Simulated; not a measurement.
# Quasiparticle gap of Na2CaMgP2O8 (P-3m1)

Aim: the quasiparticle gap of Na2CaMgP2O8 (P-3m1), starting from LDA.

Program: an electronic-structure code. Level of theory: LDA, then G0W0 on it, plane waves, PAW. Results are calculated unless marked as measured.

## 1. The starting structure

It takes space group P-3m1 (No. 164, trigonal). Conventional cell: a = 5.309 Å, b = 5.309 Å, c = 7.237 Å, α = 90.00°, β = 90.00°, γ = 120.00°. Na has 1 O at 1.90 Å nearest. Ca has 6 O at 2.12 Å nearest. Mg has 6 O at 2.77 Å nearest. Nearest to P lie 4 O at 1.51 to 1.59 Å. O has 1 P at 1.59 Å and 1 Na at 1.90 Å nearest. O has 1 P at 1.51 Å and 1 Ca at 2.12 Å nearest. Farther neighbours and most contacts between anions are not listed.

The start is a cell from the Crystallography Open Database. The default PAW set here is soft_2. Its files were made with PBE.

## 2. Relaxing the structure

The structure is relaxed first.

This step: DFT, LDA, plane waves, PAW.

input.yaml

```yaml
crystal:
  lattice:
    - [5.309, 0.0, 0.0]
    - [-2.6545, 4.5977288687, 0.0]
    - [0.0, 0.0, 7.237]
  atoms:
    - { symbol: Na, position: [0.3333333333, 0.6666666667, 0.766] }
    - { symbol: Na, position: [0.6666666667, 0.3333333333, 0.234] }
    - { symbol: Ca, position: [0.0, 0.0, 0.5] }
    - { symbol: Mg, position: [0.0, 0.0, 0.0] }
    - { symbol: P, position: [0.3333333333, 0.6666666667, 0.249] }
    - { symbol: P, position: [0.6666666667, 0.3333333333, 0.751] }
    - { symbol: O, position: [0.3333333333, 0.6666666667, 0.029] }
    - { symbol: O, position: [0.6666666667, 0.3333333333, 0.971] }
    - { symbol: O, position: [0.176, 0.824, 0.31] }
    - { symbol: O, position: [0.176, 0.352, 0.31] }
    - { symbol: O, position: [0.648, 0.824, 0.31] }
    - { symbol: O, position: [0.824, 0.176, 0.69] }
    - { symbol: O, position: [0.352, 0.176, 0.69] }
    - { symbol: O, position: [0.824, 0.648, 0.69] }
kpoints:
  mp_grid: { grid: [6, 6, 4] }
hamiltonian:
  xc: lda
scf:
  occupations: { method: fermi_dirac, width: 0.02 }
relax:
  f_tol: 0.02
  max_steps: 60
output:
  write_density: true
  write_potential: true
  elf: true
  volumetric_format: npy
```

Started as:

```sh
dft run input.yaml --threads 3 --pin off --max-ram 92160MiB --backend cuda --events-out ev --progress --plain --runs-dir out --devices 1 --max-vram 13GiB  # rebuilt from the run's record
```

Numbers of over 12 decimals in the logs are rounded to 6 here.

The log of the run:

```text
GPUs: using 1 of 1 available (devices: 1).
Engine: dft, x86_64-unknown-linux-gnu
Pseudopotentials: kind: paw
Pseudopotential: Na, paw, valence charge 9, recommended cutoff 420 eV (normal), Na.paw
Pseudopotential: Ca, paw, valence charge 10, recommended cutoff 420 eV (normal), Ca.paw
Pseudopotential: Mg, paw, valence charge 10, recommended cutoff 420 eV (normal), Mg.paw
Pseudopotential: P, paw, valence charge 5, recommended cutoff 420 eV (normal), P.paw
Pseudopotential: O, paw, valence charge 6, recommended cutoff 420 eV (normal), O.paw
Functional definition: SPW92
  exchange = slater_x
  correlation = pw_c
device memory: the entry about to start is reckoned to put 3.0 GiB on a device that reports 64.1 GiB free (of which the cap on the GPU budget leaves the run 13.0 GiB)
GPU FFT provider: cuFFT
GPU libraries: cuBLAS 13.8.2, cuFFT 12.4.0, cuSOLVER 12.3.4
Crystal: 14 atoms, lattice volume = 176.650 Å³
Basis set: ecut = 420 eV, 3439 PW (Γ)
Bands: 62, of which v1, the nominal top of the filled ones, is band 48 counted from 1 (47 counted from 0)
Symmetry: 12 space group operations
Space group: P-3m1 (ITA 164), of the structure as read, at distance tolerance 5.6e-5 Å
k-points: 24 of 144
Non-local potential: Na, projectors of the file, l = 0: 3, l = 1: 2, l = 2: 1
Non-local potential: Ca, projectors of the file, l = 0: 3, l = 1: 2, l = 2: 2
Non-local potential: Mg, projectors of the file, l = 0: 3, l = 1: 2, l = 2: 1
Non-local potential: P, projectors of the file, l = 0: 2, l = 1: 2, l = 2: 2
Non-local potential: O, projectors of the file, l = 0: 2, l = 1: 2, l = 2: 1
PAW form: soft (Blöchl's): semilocal exchange-correlation on the pseudo side does not see the compensation charge
PAW frozen core: Na, regenerated for the run's functional, and the local potential with it (the file was generated under x = pbe(κ = 0.804, μ = 0.219515), c = pbe(β = 0.066725))
PAW frozen core: Ca, regenerated for the run's functional, and the local potential with it (the file was generated under x = pbe(κ = 0.804, μ = 0.219515), c = pbe(β = 0.066725))
PAW frozen core: Mg, regenerated for the run's functional, and the local potential with it (the file was generated under x = pbe(κ = 0.804, μ = 0.219515), c = pbe(β = 0.066725))
PAW frozen core: P, regenerated for the run's functional, and the local potential with it (the file was generated under x = pbe(κ = 0.804, μ = 0.219515), c = pbe(β = 0.066725))
PAW frozen core: O, regenerated for the run's functional, and the local potential with it (the file was generated under x = pbe(κ = 0.804, μ = 0.219515), c = pbe(β = 0.066725))
PAW one-centre angular grid: Na, 110 points (default); XC on 64 Gauss nodes
PAW one-centre angular grid: Ca, 110 points (default); XC on 64 Gauss nodes
PAW one-centre angular grid: Mg, 110 points (default); XC on 64 Gauss nodes
PAW one-centre angular grid: P, 110 points (default); XC on 64 Gauss nodes
PAW one-centre angular grid: O, 110 points (default); XC on 64 Gauss nodes
Initial density: superposition of atomic densities (neutral atoms: chi_scale 0, normalization atom), corrected by the library's trained network
Initial wavefunctions: pseudopotential atomic-orbital guess
GPU buffer pool allocated for 64800 grid points (all kernels)
GPU transforms: local potential and band sums: pruned to the plane-wave sphere, on 36×36×50
Functional: x = slater, c = lda
SCF iter   1: F=—  HF=-12513.190831 eV  |F-HF|=—  |Δ(HF+E_count)|=         —  Δρ=1.28e-2  dr2=2.50e-1  ethr=1.77e-3  ⟨swp⟩=10.1  Hψ=8648  notcnv=0  defer=9
preconditioner: auto → Resta (q_TF=auto, 2.465 Å⁻¹)  ε∞=3.1  [insulator: Δε(μ)=1.868 eV  Ē_g=17.412 eV  σ=0.020 eV  W_gap=1.00  n_scr=40 (ndim 8)  ℏωp=25.3 eV  f_vac=0.056  D(μ)=0.00/eV (n_scr^D=0)  ε∞_Penn≈3.1]
SCF iter   2: F=—  HF=-12513.115523 eV  |F-HF|=—  |Δ(HF+E_count)|=   7.53e-2  Δρ=3.69e-3  dr2=1.16e-2  ethr=2.60e-4  ⟨swp⟩=3.0  Hψ=2772  notcnv=0  defer=120
SCF iter   3: F=—  HF=-12513.112194 eV  |F-HF|=—  |Δ(HF+E_count)|=   3.33e-3  Δρ=1.59e-3  dr2=3.23e-3  ethr=1.21e-5  ⟨swp⟩=2.6  Hψ=2772  notcnv=0  defer=120
SCF iter   4: F=—  HF=-12513.111453 eV  |F-HF|=—  |Δ(HF+E_count)|=   7.41e-4  Δρ=4.12e-4  dr2=2.12e-4  ethr=3.37e-6  ⟨swp⟩=2.1  Hψ=2012  notcnv=0  defer=120
SCF iter   5: F=—  HF=-12513.111435 eV  |F-HF|=—  |Δ(HF+E_count)|=   1.84e-5  Δρ=2.01e-4  dr2=5.26e-5  ethr=2.21e-7  ⟨swp⟩=2.2  Hψ=2235  notcnv=0  defer=120
SCF iter   6: F=-12513.111428 eV  HF=-12513.111427 eV  |F-HF|=1.05e-6  |Δ(HF+E_count)|=   7.81e-6  Δρ=4.77e-5  dr2=2.46e-6  ethr=1.04e-8  ⟨swp⟩=11.0  Hψ=13606  notcnv=0
SCF 1 converged in 6 iterations: F = -12513.111428 eV  dr2 = 2.46e-6
  greatest PAW one-centre occupation: 1.000 electrons in one spin orbital (limit 2), on the Mg atom at site 3 (counted from 0), in its partial waves of l = 0
relax step   1: F+E_penalty+E_count = -12513.11142795 eV  Δ(F+E_penalty+E_count) = +0.000e0 eV  max|allowed force component| = 3.801e0 eV/Å  Δτ_max = 0.0000 Å  (6 SCF iters, dr2 threshold 1.00e-5 eV, accepted)
[...]
relax step   2: F+E_penalty+E_count = -12514.49154611 eV  Δ(F+E_penalty+E_count) = -1.380e0 eV  max|allowed force component| = 3.826e0 eV/Å  Δτ_max = 0.1960 Å  (7 SCF iters, dr2 threshold 1.00e-4 eV, accepted)
[...]
relax step   3: F+E_penalty+E_count = -12515.19605282 eV  Δ(F+E_penalty+E_count) = -7.045e-1 eV  max|allowed force component| = 1.104e0 eV/Å  Δτ_max = 0.1919 Å  (7 SCF iters, dr2 threshold 1.00e-4 eV, accepted)
[...]
relax step   4: F+E_penalty+E_count = -12515.25369082 eV  Δ(F+E_penalty+E_count) = -5.764e-2 eV  max|allowed force component| = 5.688e-1 eV/Å  Δτ_max = 0.0766 Å  (6 SCF iters, dr2 threshold 1.00e-4 eV, accepted)
[...]
relax step   5: F+E_penalty+E_count = -12515.26263132 eV  Δ(F+E_penalty+E_count) = -8.941e-3 eV  max|allowed force component| = 2.398e-1 eV/Å  Δτ_max = 0.0110 Å  (4 SCF iters, dr2 threshold 2.70e-5 eV, accepted)
[...]
relax step   6: F+E_penalty+E_count = -12515.26507230 eV  Δ(F+E_penalty+E_count) = -2.441e-3 eV  max|allowed force component| = 1.937e-2 eV/Å  Δτ_max = 0.0089 Å  (4 SCF iters, dr2 threshold 1.02e-5 eV, accepted)
[...]
relax step   7: F+E_penalty+E_count = -12515.26507255 eV  Δ(F+E_penalty+E_count) = -2.451e-7 eV  max|allowed force component| = 1.979e-2 eV/Å  Δτ_max = 0.0000 Å  (4 SCF iters, accepted)
device memory: the entry about to start is reckoned to put 3.2 GiB (of the 3.3 GiB reckoned in all, the device holds 0.1 GiB already) on a device that reports 60.1 GiB free (of which the cap on the GPU budget leaves the run 12.9 GiB)
NSCF: frozen V_eff on 24 k-points, pencils in batches of 32, up to order 248
the band table was solved once a step of the walk had ended and its energy, with any forces and stress, was formed, with the checks that follow a solve (8197 applications of the Hamiltonian). They found nothing against the state; the energy, forces and stress were not computed again (output.eigenvalues in the input reference)
SCF converged after 4 iterations
Free energy (F): -12515.265073 eV
Harris-Foulkes:  -12515.265073 eV  (|F-HF|=5.11e-9)
Internal energy: -12515.265073 eV  (E = F + TS)
E sigma→0 (E₀):  -12515.265073 eV
Fermi energy:    5.933454 eV
--- Per-component energies (eV) ---
  E_band       = -1038.422284
  E_kinetic    = 2165.158129
  E_local      = -7861.164969  (includes V_loc(G=0)·N_el)
  E_nonlocal   = 859.793088
  E_hartree    = 2737.819336
  E_xc         = -950.509682
  E_vxc        = -1184.715224  (∫ρ·V_xc dr)
  E_paw        = -3838.633961  (= ΣΔE_a)
  E_vpaw       = -493.153292  (= ΣTr[D̂ρ^β])
  E_aug_tail   = 0.020307  (compensation charges beyond the density's cutoff)
  E_ewald      = -5629.472820
  E_core_change = 1.725500  (= ΣΔE_core)
  E_smearing   = -0.000000  (= −TS)
  E_closure    = -0.000000  (closes the sum)
  Σ components = -12515.265073   (vs F -12515.265073, Δ=0.00e0)
--- Forces (eV/Å), atoms counted from 1 ---
  atom   1  Na     0.00000000    -0.00000000    -0.00411667
  atom   2  Na     0.00000000     0.00000000     0.00411667
  atom   3  Ca     0.00000000     0.00000000     0.00000000
  atom   4  Mg     0.00000000     0.00000000     0.00000000
  atom   5  P     -0.00000000     0.00000000    -0.00916652
  atom   6  P     -0.00000000    -0.00000000     0.00916652
  atom   7  O      0.00000000    -0.00000000    -0.01979073
  atom   8  O      0.00000000     0.00000000     0.01979073
  atom   9  O      0.00292000    -0.00168586     0.00892269
  atom  10  O     -0.00000000     0.00337173     0.00892269
  atom  11  O     -0.00292000    -0.00168586     0.00892269
  atom  12  O     -0.00292000     0.00168586    -0.00892269
  atom  13  O      0.00292000     0.00168586    -0.00892269
  atom  14  O     -0.00000000    -0.00337173    -0.00892269
  max |Σ_I F_I| component: 2.59e-17 eV/Å
--- Band table (eV; the first three rows and the last of 24) ---
  k-point 0: bands = [... 44 lower, 4.2920, 4.3518, 4.3538, 4.3538, 7.4214, 9.7488, 10.6869, 10.6869, ... 10 higher]
  k-point 1: bands = [... 44 lower, 4.2974, 4.3326, 4.3326, 4.3463, 7.7741, 9.3967, 10.6096, 10.6096, ... 10 higher]
  k-point 2: bands = [... 44 lower, 4.3045, 4.3121, 4.3121, 4.3395, 8.4520, 8.7163, 10.5365, 10.5365, ... 10 higher]
  k-point 23: bands = [... 44 lower, 4.0215, 4.0287, 4.0287, 4.1004, 9.7086, 10.1246, 10.1246, 10.8678, ... 10 higher]
--- Relaxed structure (7 steps of the walk, 7 accepted, 0 SCFs on fresh bases) ---
  F+E_penalty+E_count = -12515.26507255 eV   max|allowed force component| = 1.979e-2 eV/Å
  atoms:
    - { symbol: Na, position: [0.333333, 0.666667, 0.704300] }
    - { symbol: Na, position: [0.666667, 0.333333, 0.295700] }
    - { symbol: Ca, position: [0, 0, 0.5] }
    - { symbol: Mg, position: [0, 0, 1.1471453531499443e-18] }
    - { symbol: P, position: [0.333333, 0.666667, 0.197076] }
    - { symbol: P, position: [0.666667, 0.333333, 0.802924] }
    - { symbol: O, position: [0.333333, 0.666667, -0.010670] }
    - { symbol: O, position: [0.666667, 0.333333, 1.010670] }
    - { symbol: O, position: [0.174395, 0.825605, 0.271665] }
    - { symbol: O, position: [0.174395, 0.348791, 0.271665] }
    - { symbol: O, position: [0.651209, 0.825605, 0.271665] }
    - { symbol: O, position: [0.825605, 0.174395, 0.728335] }
    - { symbol: O, position: [0.348791, 0.174395, 0.728335] }
    - { symbol: O, position: [0.825605, 0.651209, 0.728335] }
```

Wall time 19 s (1 × NVIDIA H100 80GB HBM3 (shared by 6 runs) with 3 threads of AMD EPYC 7R13 (Zen 3), shared host); peak memory 1.1 GiB.

Relaxation path:

| step | energy less that of the first step (eV) | largest force component (eV/Å) |
| --- | --- | --- |
| 1 | 0.0000 | 3.8007 |
| 2 | -1.3801 | 3.8256 |
| 3 | -2.0846 | 1.1045 |
| 4 | -2.1423 | 0.5688 |
| 5 | -2.1512 | 0.2398 |
| 6 | -2.1536 | 0.0194 |
| 7 | -2.1536 | 0.0198 |

The run keeps the 12 symmetry operations that it works with, so distortions that break them were not tested.

The atoms that moved most (Å):

| atom | dx | dy | dz | length |
| --- | --- | --- | --- | --- |
| Na1 | 0.000 | 0.000 | -0.447 | 0.447 |
| Na2 | 0.000 | 0.000 | 0.447 | 0.447 |
| P5 | 0.000 | 0.000 | -0.376 | 0.376 |
| P6 | 0.000 | 0.000 | 0.376 | 0.376 |
| O8 | 0.000 | 0.000 | 0.287 | 0.287 |
| O7 | 0.000 | 0.000 | -0.287 | 0.287 |
| O10 | 0.000 | -0.015 | -0.277 | 0.278 |
| O9 | -0.013 | 0.007 | -0.277 | 0.278 |

(Part 1 of 3 ends here.)

[Paths, hosts, dates, memory and timing lines, banners, echoed tables and standing remarks are left out of the program output.]

[Logs are printed without paths, hosts, clocks, repeated set-up lines and the standing remarks that a program may print on its own settings, such as how far it seeks lower states.]

[Runs of the session that timed out or met a known fault of the program may be left out.]

[Cells called generated may have been cut or substituted from an entry of the Crystallography Open Database or the Materials Project.]

[Hosts, paths, dates, database ids (printed as entryN), source tags and the programs' standing remarks are cut or masked in the printed files.]

[Where an RPA ε∞ is given, it is that of the G0W0 mesh and is not shown converged in it. Names of k-points follow the symmetry that the program found, which can be lower than the space group named. Band edges on a path are those of the sampled points; other points can move an edge, and change direct to indirect where valleys lie close.]

[Hybrid gaps are those of their k-mesh and are not shown converged in it.]
